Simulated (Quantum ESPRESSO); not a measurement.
# Trilayer MgCl2: surface electronic structure, part 4 of 5

Aim: the bands that angle-resolved photoemission would see on trilayer MgCl2, and the vacuum level.

Quantum ESPRESSO 7.5; DFT, PBEsol, plane waves, ultrasoft GBRV pseudopotentials, scalar-relativistic.

So far, gap on the k-mesh (eV): step 2 (relaxing the atoms) 4.94.

### Step 5. Projected DOS and spectra (continued)

The intensity has structure finer than the step of the table below, so its rows give means over 1 eV, whole bins alone (the curve runs from -15.0 to 1.43 eV). Peaks (eV: height): Cl K-beta -1.3: 100.0; Cl K-beta, E along x -1.4: 98.8, -0.2: 94.5; Cl K-beta, E along y -1.4: 98.8, -0.2: 94.5; Cl K-beta, E along z -0.9: 134; Cl L2,3 -12.7: 99.3.

Shapes are the site's partial DOS without matrix elements, which overweights lines from ligand s bands. Table of intensity by emission energy less the core level's binding energy, zero at the valence-band maximum; means over each step; values in % of the unpolarised maximum:

```
emission energy less the core level's binding energy (eV)  Cl K-beta  Cl K-beta, E along x  Cl K-beta, E along y  Cl K-beta, E along z  Cl L2,3  Mg L2,3
                                                      -14      0.214                 0.200                 0.200                 0.240    0.732    0.103
                                                      -13      0.401                 0.298                 0.298                 0.607     46.2     47.6
                                                      -12      0.351                 0.298                 0.298                 0.455     11.2     2.12
                                                      -11      0.336                 0.331                 0.331                 0.345    0.324  0.00276
                                                      -10      0.408                 0.409                 0.409                 0.404    0.118  0.00126
                                                       -9      0.519                 0.525                 0.525                 0.507   0.0615   8.8e-4
                                                       -8      0.689                 0.700                 0.700                 0.667   0.0380   8.2e-4
                                                       -7      0.965                 0.986                 0.986                 0.922   0.0260   9.6e-4
                                                       -6       1.46                  1.51                  1.51                  1.37   0.0193  0.00141
                                                       -5       2.53                  2.66                  2.66                  2.27   0.0157  0.00275
                                                       -4       6.14                  6.79                  6.79                  4.83   0.0168   0.0741
                                                       -3       27.7                  32.4                  32.4                  18.3    0.275     53.1
                                                       -2       66.8                  67.7                  67.7                  65.2    0.438     30.1
                                                       -1       96.8                  85.9                  85.9                   119    0.226     4.83
                                                        0       68.1                  71.6                  71.6                  61.1   0.0629    0.752
```

The spectra weight each projected shell by its atomic cross section (Dirac–Hartree–Slater) and angular factor, for unpolarised light with the analyser at 90° from the beam. Broadening, on top of any smearing of the DOS itself: a Gaussian of 0.6 eV and a Lorentzian of 0.2 eV plus 0 times the binding energy (full widths). Each atom is damped by exp[−depth/(λ cos θ)], θ = 0° from the normal, λ from the universal curve. Curves are cut 10 eV under the photon energy, above any shell that the free atom's threshold puts out of reach, or at the lower edge of the window: 11.2 eV at 21.2 eV, 15 eV at 100 eV, 15 eV at 150 eV, 15 eV at 1486.7 eV and 15 eV at 5950 eV. A star in tables and legends marks shells that hold the states left over by the projection (0.9 % of the filled ones), a stand-in for orbitals that the files don't project on. Dipole terms alone, which is rough above 3 keV; no background, satellites or final-state effects.

Share of each shell in the spectrum's area (%), by photon energy:

```
shell  21.2 eV  100 eV  150 eV  1486.7 eV  5950 eV
Cl 3s      0.0    24.7    24.2       55.5     82.3
Cl 3p     99.9    74.4    75.1       43.4     16.5
```

Cross sections used, in Mb an electron:

```
shell  21.2 eV  100 eV  150 eV  1486.7 eV  5950 eV
Cl 3s        -    0.13   0.079     0.0012   4.5e-5
Cl 3p      2.7    0.15   0.088     3.8e-4   4.0e-6
```

### Step 6. Bands by layer

The bands are solved at chosen points on the fixed potential, and their plane-wave coefficients give each state's share by layer.

Input file bands.in:

```
&control
  calculation = 'bands'
  prefix = 'pes'
  outdir = './tmp'
  pseudo_dir = './pp'
  verbosity = 'high'
/
&system
  ibrav = 0
  nat = 9
  ntyp = 2
  ecutwfc = 40.0
  ecutrho = 200.0
  occupations = 'smearing'
  nbnd = 50
  smearing = 'fd'
  degauss = 0.00147
/
&electrons
  conv_thr = 5.4e-08
  mixing_beta = 0.3
  electron_maxstep = 120
  mixing_mode = 'local-TF'
  diago_full_acc = .true.
/
ATOMIC_SPECIES
Cl 35.4500 cl_pbesol_v1.4.uspp.F.UPF
Mg 24.3050 mg_pbesol_v1.4.uspp.F.UPF
CELL_PARAMETERS angstrom
 3.933483200 0.000000000 0.000000000
 0.000000000 3.933483200 0.000000000
 0.000000000 0.000000000 28.990612950
ATOMIC_POSITIONS crystal
Cl 0.000000000 0.500000000 0.713485270
Mg 0.500000000 0.500000000 0.668621200
Cl 0.500000000 0.000000000 0.624192670
Cl 0.000000000 0.500000000 0.544530800
Mg 0.500000000 0.500000000 0.500000000
Cl 0.500000000 0.000000000 0.455469200
Cl 0.000000000 0.500000000 0.375807330
Mg 0.500000000 0.500000000 0.331378800
Cl 0.500000000 0.000000000 0.286514730
K_POINTS crystal
48
 0.50000000 0.50000000 0.00000000 1
 0.47500000 0.47500000 0.00000000 1
 0.45000000 0.45000000 0.00000000 1
 0.42500000 0.42500000 0.00000000 1
 0.40000000 0.40000000 0.00000000 1
 0.37500000 0.37500000 0.00000000 1
 ! [... 40 more points ...]
 0.50000000 0.42857143 0.00000000 1
 0.50000000 0.46428571 0.00000000 1
```

The run is started by

```
OMP_NUM_THREADS=1 mpirun -n 4 pw.x -nk 4 -in bands.in > bands.out
```

What it wrote:

```text
[banner, memory and clock lines left out]
Program PWSCF v.7.5 starts

          URL

     Atomic positions and unit cell read from directory:
     ./tmp/pes.save/

     Message from routine setup:
     using ibrav=0 with symmetry is DISCOURAGED, use correct ibrav instead

     G-vector sticks info

     bravais-lattice index     =            0
     lattice parameter (alat)  =       7.4332  a.u.
     unit-cell volume          =    3026.9734 (a.u.)^3
     number of atoms/cell      =            9
     number of atomic types    =            2
     number of electrons       =        72.00
     number of Kohn-Sham states=           50
     kinetic-energy cutoff     =      40.0000  Ry
     charge density cutoff     =     200.0000  Ry
     Exchange-correlation= SLA  PW   PSX  PSC
                           (   1   4  10   8   0   0   0)

     celldm(1)=   7.433206  celldm(2)=   0.000000  celldm(3)=   0.000000
     celldm(4)=   0.000000  celldm(5)=   0.000000  celldm(6)=   0.000000

     crystal axes: (cart. coord. in units of alat)
               a(1) = (   1.000000   0.000000   0.000000 )
               a(2) = (   0.000000   1.000000   0.000000 )
               a(3) = (   0.000000   0.000000   7.370214 )

     reciprocal axes: (cart. coord. in units 2 pi/alat)
               b(1) = (  1.000000  0.000000  0.000000 )
               b(2) = (  0.000000  1.000000  0.000000 )
               b(3) = (  0.000000  0.000000  0.135681 )

     PseudoPot. # 1 for Cl read from file:
     ./pp/cl_pbesol_v1.4.uspp.F.UPF
     Pseudo is Ultrasoft + core correction, Zval =  7.0
     Generated by new atomic code, or converted to UPF format
     Using radial grid of  909 points,  6 beta functions with:
                l(1) =   0
                l(2) =   0
                l(3) =   1
                l(4) =   1
                l(5) =   2
                l(6) =   2
     Q(r) pseudized with  8 coefficients,  rinner =    1.300   1.300   1.300
                                                       1.300   1.300

     PseudoPot. # 2 for Mg read from file:
     ./pp/mg_pbesol_v1.4.uspp.F.UPF
     Pseudo is Ultrasoft, Zval = 10.0
     Generated by new atomic code, or converted to UPF format
     Using radial grid of  821 points,  7 beta functions with:
                l(1) =   0
                l(2) =   0
                l(3) =   0
                l(4) =   1
                l(5) =   1
                l(6) =   2
                l(7) =   2
     Q(r) pseudized with  8 coefficients,  rinner =    1.200   1.200   1.200
                                                       1.200   1.200

     atomic species   valence    mass     pseudopotential
     Cl                7.00    35.45000     Cl( 1.00)
     Mg               10.00    24.30500     Mg( 1.00)

      8 Sym. Ops. (no inversion) found

                                    s                        frac. trans.

      isym =  1     identity

 cryst.   s( 1) = (     1          0          0      )
                  (     0          1          0      )
                  (     0          0          1      )

 cart.    s( 1) = (  1.0000000  0.0000000  0.0000000 )
                  (  0.0000000  1.0000000  0.0000000 )
                  (  0.0000000  0.0000000  1.0000000 )

      isym =  2     180 deg rotation - cart. axis [0,0,1]

 cryst.   s( 2) = (    -1          0          0      )
                  (     0         -1          0      )
                  (     0          0          1      )

 cart.    s( 2) = ( -1.0000000  0.0000000  0.0000000 )
                  (  0.0000000 -1.0000000  0.0000000 )
                  (  0.0000000  0.0000000  1.0000000 )

      isym =  3     180 deg rotation - cart. axis [1,1,0]

 cryst.   s( 3) = (     0          1          0      )
                  (     1          0          0      )
                  (     0          0         -1      )

 cart.    s( 3) = (  0.0000000  1.0000000  0.0000000 )
                  (  1.0000000  0.0000000  0.0000000 )
                  (  0.0000000  0.0000000 -1.0000000 )

      isym =  4     180 deg rotation - cart. axis [1,-1,0]

 cryst.   s( 4) = (     0         -1          0      )
                  (    -1          0          0      )
                  (     0          0         -1      )

 cart.    s( 4) = (  0.0000000 -1.0000000  0.0000000 )
                  ( -1.0000000  0.0000000  0.0000000 )
                  (  0.0000000  0.0000000 -1.0000000 )

      isym =  5     inv. 180 deg rotation - cart. axis [0,1,0]

 cryst.   s( 5) = (     1          0          0      )
[...]
cart.    s( 5) = (  1.0000000  0.0000000  0.0000000 )
[...]
isym =  6     inv. 180 deg rotation - cart. axis [1,0,0]

 cryst.   s( 6) = (    -1          0          0      )
[...]
cart.    s( 6) = ( -1.0000000  0.0000000  0.0000000 )
[...]
isym =  7     inv.  90 deg rotation - cart. axis [0,0,-1]

 cryst.   s( 7) = (     0          1          0      )
                  (    -1          0          0      )
                  (     0          0         -1      )

 cart.    s( 7) = (  0.0000000 -1.0000000  0.0000000 )
                  (  1.0000000  0.0000000  0.0000000 )
                  (  0.0000000  0.0000000 -1.0000000 )

      isym =  8     inv.  90 deg rotation - cart. axis [0,0,1]

 cryst.   s( 8) = (     0         -1          0      )
                  (     1          0          0      )
                  (     0          0         -1      )

 cart.    s( 8) = (  0.0000000  1.0000000  0.0000000 )
                  ( -1.0000000  0.0000000  0.0000000 )
                  (  0.0000000  0.0000000 -1.0000000 )

   Cartesian axes

     site n.     atom                  positions (alat units)
         1        Cl     tau(   1) = (   0.0000000   0.5000000   5.2585391  )
         2        Mg     tau(   2) = (   0.5000000   0.5000000   4.9278813  )
         3        Cl     tau(   3) = (   0.5000000   0.0000000   4.6004336  )
         4        Cl     tau(   4) = (   0.0000000   0.5000000   4.0133085  )
         5        Mg     tau(   5) = (   0.5000000   0.5000000   3.6851070  )
         6        Cl     tau(   6) = (   0.5000000   0.0000000   3.3569055  )
         7        Cl     tau(   7) = (   0.0000000   0.5000000   2.7697804  )
         8        Mg     tau(   8) = (   0.5000000   0.5000000   2.4423327  )
         9        Cl     tau(   9) = (   0.5000000   0.0000000   2.1116749  )

   Crystallographic axes

     site n.     atom                  positions (cryst. coord.)
         1        Cl     tau(   1) = (  0.0000000  0.5000000  0.7134853  )
         2        Mg     tau(   2) = (  0.5000000  0.5000000  0.6686212  )
[...]
k(    4) = (   0.4250000   0.4250000   0.0000000), wk =   0.0416667
        k(    5) = (   0.4000000   0.4000000   0.0000000), wk =   0.0416667
        k(    6) = (   0.3750000   0.3750000   0.0000000), wk =   0.0416667
        k(    7) = (   0.3500000   0.3500000   0.0000000), wk =   0.0416667
        k(    8) = (   0.3250000   0.3250000   0.0000000), wk =   0.0416667
        k(    9) = (   0.3000000   0.3000000   0.0000000), wk =   0.0416667
        k(   10) = (   0.2750000   0.2750000   0.0000000), wk =   0.0416667
        k(   11) = (   0.2500000   0.2500000   0.0000000), wk =   0.0416667
        k(   12) = (   0.2250000   0.2250000   0.0000000), wk =   0.0416667
        k(   13) = (   0.2000000   0.2000000   0.0000000), wk =   0.0416667
        k(   14) = (   0.1750000   0.1750000   0.0000000), wk =   0.0416667
        k(   15) = (   0.1500000   0.1500000   0.0000000), wk =   0.0416667
        k(   16) = (   0.1250000   0.1250000   0.0000000), wk =   0.0416667
[...]
cryst. coord.
[...]
k(   41) = (   0.5000000   0.2142857   0.0000000), wk =   0.0416667
        k(   42) = (   0.5000000   0.2500000   0.0000000), wk =   0.0416667
        k(   43) = (   0.5000000   0.2857143   0.0000000), wk =   0.0416667
        k(   44) = (   0.5000000   0.3214286   0.0000000), wk =   0.0416667
        k(   45) = (   0.5000000   0.3571429   0.0000000), wk =   0.0416667
        k(   46) = (   0.5000000   0.3928571   0.0000000), wk =   0.0416667
        k(   47) = (   0.5000000   0.4285714   0.0000000), wk =   0.0416667
        k(   48) = (   0.5000000   0.4642857   0.0000000), wk =   0.0416667

     Dense  grid:   144675 G-vectors     FFT dimensions: (  36,  36, 250)

     Smooth grid:   103325 G-vectors     FFT dimensions: (  30,  30, 225)

     Dynamical RAM for                 wfc:       9.87 MB

     Dynamical RAM for     wfc (w. buffer):       9.87 MB

     Dynamical RAM for           str. fact:       4.42 MB

     Dynamical RAM for           local pot:       0.00 MB

     Dynamical RAM for          nlocal pot:      32.56 MB

     Dynamical RAM for                qrad:       3.03 MB

     Dynamical RAM for          rho,v,vnew:      14.04 MB

     Dynamical RAM for           G-vectors:       9.07 MB

     Dynamical RAM for          h,s,v(r/c):       0.46 MB

     Dynamical RAM for          <psi|beta>:       0.13 MB

     Dynamical RAM for                 psi:      19.73 MB

     Dynamical RAM for                hpsi:      19.73 MB

     Dynamical RAM for                spsi:      19.73 MB

     Dynamical RAM for      wfcinit/wfcrot:      19.79 MB

     Dynamical RAM for           addusdens:     118.10 MB

     The potential is recalculated from file :
     ./tmp/pes.save/charge-density

     negative rho (up, down):  9.145E-02 0.000E+00
     Starting wfcs are   39 randomized atomic wfcs +   11 random wfcs

     Band Structure Calculation
     Davidson diagonalization with overlap

     Computing kpt #:     1  of    12 on this pool

     Computing kpt #:     2  of    12 on this pool

     Computing kpt #:     3  of    12 on this pool

     Computing kpt #:     4  of    12 on this pool

     Computing kpt #:     5  of    12 on this pool

     Computing kpt #:     6  of    12 on this pool

     Computing kpt #:     7  of    12 on this pool

     Computing kpt #:     8  of    12 on this pool

     Computing kpt #:     9  of    12 on this pool

     Computing kpt #:    10  of    12 on this pool

     Computing kpt #:    11  of    12 on this pool

     Computing kpt #:    12  of    12 on this pool

     ethr =  7.50E-11,  avg # of iterations = 68.4

     End of band structure calculation

          k = 0.5000 0.5000 0.0000 ( 12860 PWs)   bands (ev):

   -76.5924 -76.5742 -76.5742 -43.5739 -43.5556 -43.5556 -43.5492 -43.5492
   -43.5322 -43.5322 -43.5295 -43.5295 -16.1827 -16.1827 -16.1767 -16.1767
   -16.1004 -16.1004  -6.7622  -6.5397  -6.2744  -5.6354  -5.3020  -5.2043
    -5.0531  -4.9875  -4.6966  -4.6966  -4.6830  -4.5556  -4.5556  -4.4136
    -4.4136  -4.2560  -3.9058  -3.6441   3.0255   3.0255   3.5446   3.5446
     4.1992   4.1992   4.4984   4.8734   5.2956   5.8086   6.1274   6.5375
     6.9804   7.4677

          k = 0.4750 0.4750 0.0000 ( 12842 PWs)   bands (ev):

   -76.5924 -76.5742 -76.5742 -43.5739 -43.5556 -43.5556 -43.5491 -43.5491
   -43.5321 -43.5321 -43.5295 -43.5295 -16.1861 -16.1824 -16.1786 -16.1776
   -16.1019 -16.1019  -6.7536  -6.5334  -6.2717  -5.6378  -5.3057  -5.1989
    -5.0555  -4.9905  -4.7619  -4.6990  -4.6108  -4.5549  -4.5487  -4.4161
    -4.4127  -4.2386  -3.8990  -3.6444   3.0390   3.0462   3.5574   3.5579
     4.2043   4.2110   4.5144   4.8837   5.2877   5.8223   6.1334   6.5290
     6.9425   7.4157

          k = 0.4500 0.4500 0.0000 ( 12866 PWs)   bands (ev):

   -76.5924 -76.5742 -76.5742 -43.5739 -43.5556 -43.5556 -43.5491 -43.5491
   -43.5321 -43.5321 -43.5294 -43.5294 -16.1967 -16.1864 -16.1802 -16.1801
   -16.1060 -16.1059  -6.7282  -6.5144  -6.2636  -5.6449  -5.3167  -5.1826
    -5.0631  -4.9966  -4.8211  -4.7082  -4.5788  -4.5236  -4.5060  -4.4217
[...]
6.8324   7.2630

          k = 0.4250 0.4250 0.0000 ( 12880 PWs)   bands (ev):

[...]
6.6632   7.0300

          k = 0.4000 0.4000 0.0000 ( 12900 PWs)   bands (ev):

[...]
6.4643   6.7562

          k = 0.3750 0.3750 0.0000 ( 12912 PWs)   bands (ev):

[...]
6.3975   6.4973

          k = 0.3500 0.3500 0.0000 ( 12924 PWs)   bands (ev):

[...]
6.3081   6.4100

          k = 0.3250 0.3250 0.0000 ( 12906 PWs)   bands (ev):

[...]
6.2764   6.3930

          k = 0.3000 0.3000 0.0000 ( 12922 PWs)   bands (ev):

[...]
6.0449   6.3934

          k = 0.2750 0.2750 0.0000 ( 12931 PWs)   bands (ev):

[...]
5.8428   6.2773

          k = 0.2500 0.2500 0.0000 ( 12927 PWs)   bands (ev):

[...]
5.7671   6.1567

          k = 0.2250 0.2250 0.0000 ( 12931 PWs)   bands (ev):

[...]
5.8383   6.0718

          k = 0.2000 0.2000 0.0000 ( 12939 PWs)   bands (ev):

[...]
5.9377   6.0450

          k = 0.1750 0.1750 0.0000 ( 12967 PWs)   bands (ev):

[...]
6.0070   6.1267

          k = 0.1500 0.1500 0.0000 ( 12999 PWs)   bands (ev):

[...]
k = 0.1250 0.1250 0.0000 ( 13003 PWs)   bands (ev):

[...]
k = 0.5000 0.2143 0.0000 ( 12876 PWs)   bands (ev):

[...]
6.2235   6.4211

          k = 0.5000 0.2500 0.0000 ( 12916 PWs)   bands (ev):

[...]
6.2693   6.3953

          k = 0.5000 0.2857 0.0000 ( 12884 PWs)   bands (ev):

[...]
6.2821   6.3765

          k = 0.5000 0.3214 0.0000 ( 12878 PWs)   bands (ev):

[...]
6.4932   6.5909

          k = 0.5000 0.3571 0.0000 ( 12876 PWs)   bands (ev):

[...]
6.5933   6.8302

          k = 0.5000 0.3929 0.0000 ( 12870 PWs)   bands (ev):

[...]
6.7157   7.0677

          k = 0.5000 0.4286 0.0000 ( 12866 PWs)   bands (ev):

[...]
-4.4142  -4.1904  -3.8793  -3.6452   3.0902   3.0997   3.5896   3.6058
     4.2205   4.2468   4.5628   4.9131   5.2574   5.8640   6.1500   6.4995
     6.8436   7.2731

          k = 0.5000 0.4643 0.0000 ( 12838 PWs)   bands (ev):

   -76.5924 -76.5742 -76.5742 -43.5739 -43.5556 -43.5556 -43.5492 -43.5491
   -43.5322 -43.5321 -43.5295 -43.5294 -16.1846 -16.1838 -16.1786 -16.1778
   -16.1023 -16.1015  -6.7535  -6.5334  -6.2718  -5.6375  -5.3056  -5.1989
    -5.0555  -4.9912  -4.7709  -4.6837  -4.6148  -4.5556  -4.5498  -4.4151
    -4.4138  -4.2381  -3.8988  -3.6444   3.0418   3.0442   3.5559   3.5600
     4.2044   4.2111   4.5148   4.8839   5.2872   5.8226   6.1335   6.5284
     6.9427   7.4159

     XML data file, pseudopotentials, collected wavefunctions

                                        0.00s GPU  (     775 calls)
```

The job ended after 3.4 min (4 MPI ranks of Arm Neoverse V1, shared host).

A(k,E), total over k along the path and E. Zero: valence-band maximum.

Values in eV⁻¹, 12 rows by 16 columns, each cell a mean:
```
0.4 0.0 0.0 0.1 1.1 1.8 2.0 1.9 1.8 1.1 0.4 0.3 0.0 0.0 0.0 0.4
0.1 0.0 0.0 0.0 0.1 0.5 1.0 0.8 0.2 0.1 0.1 0.1 0.0 0.0 0.0 0.1
0.1 0.1 0.1 0.1 0.1 0.1 0.1 0.1 0.1 0.1 0.1 0.1 0.1 0.1 0.1 0.1
0.1 0.1 0.1 0.1 0.1 0.1 0.1 0.1 0.1 0.1 0.1 0.1 0.1 0.1 0.1 0.1
0.2 0.2 0.2 0.3 0.3 0.3 0.4 0.3 0.3 0.3 0.3 0.3 0.3 0.2 0.2 0.2
1.6 1.9 2.5 3.2 3.8 4.4 4.6 4.5 4.2 3.8 3.6 3.5 3.1 2.4 1.9 1.6
7.2 6.9 6.5 6.0 5.6 5.5 5.7 5.6 5.6 5.8 6.1 6.2 6.2 6.2 6.7 7.1
3.9 4.0 4.2 4.8 5.0 4.6 4.2 4.3 4.6 3.9 3.2 3.0 3.4 4.1 4.1 3.9
2.2 2.2 1.8 1.0 0.5 0.4 0.4 0.4 0.6 1.3 1.9 2.1 2.1 2.2 2.2 2.2
0.3 0.2 0.2 0.2 0.1 0.1 0.1 0.1 0.1 0.2 0.2 0.2 0.2 0.2 0.2 0.3
0.1 0.1 0.1 0.1 0.1 0.1 0.1 0.1 0.1 0.1 0.1 0.1 0.1 0.1 0.1 0.1
0.0 0.0 0.0 0.0 0.0 0.0 0.0 0.0 0.0 0.0 0.0 0.0 0.0 0.0 0.0 0.0
```
Columns: k along the path (Å⁻¹) from 0 to 2.73; rows upwards: E (eV) from -7.04 to 6.36.

[end of part 4 of 5]

[Logs are printed without paths, hosts, clocks, repeated set-up lines and the standing remarks that a program may print on its own settings, such as how far it seeks lower states.]

[Hosts, paths, dates, database ids (printed as entryN), source tags and the programs' standing remarks are cut or masked in the printed files.]

[Maps of the electrostatic potential energy from the unnamed code leave out the sawtooth potential of an applied field or a dipole correction, so their vacuum need not be flat; work functions include it.]
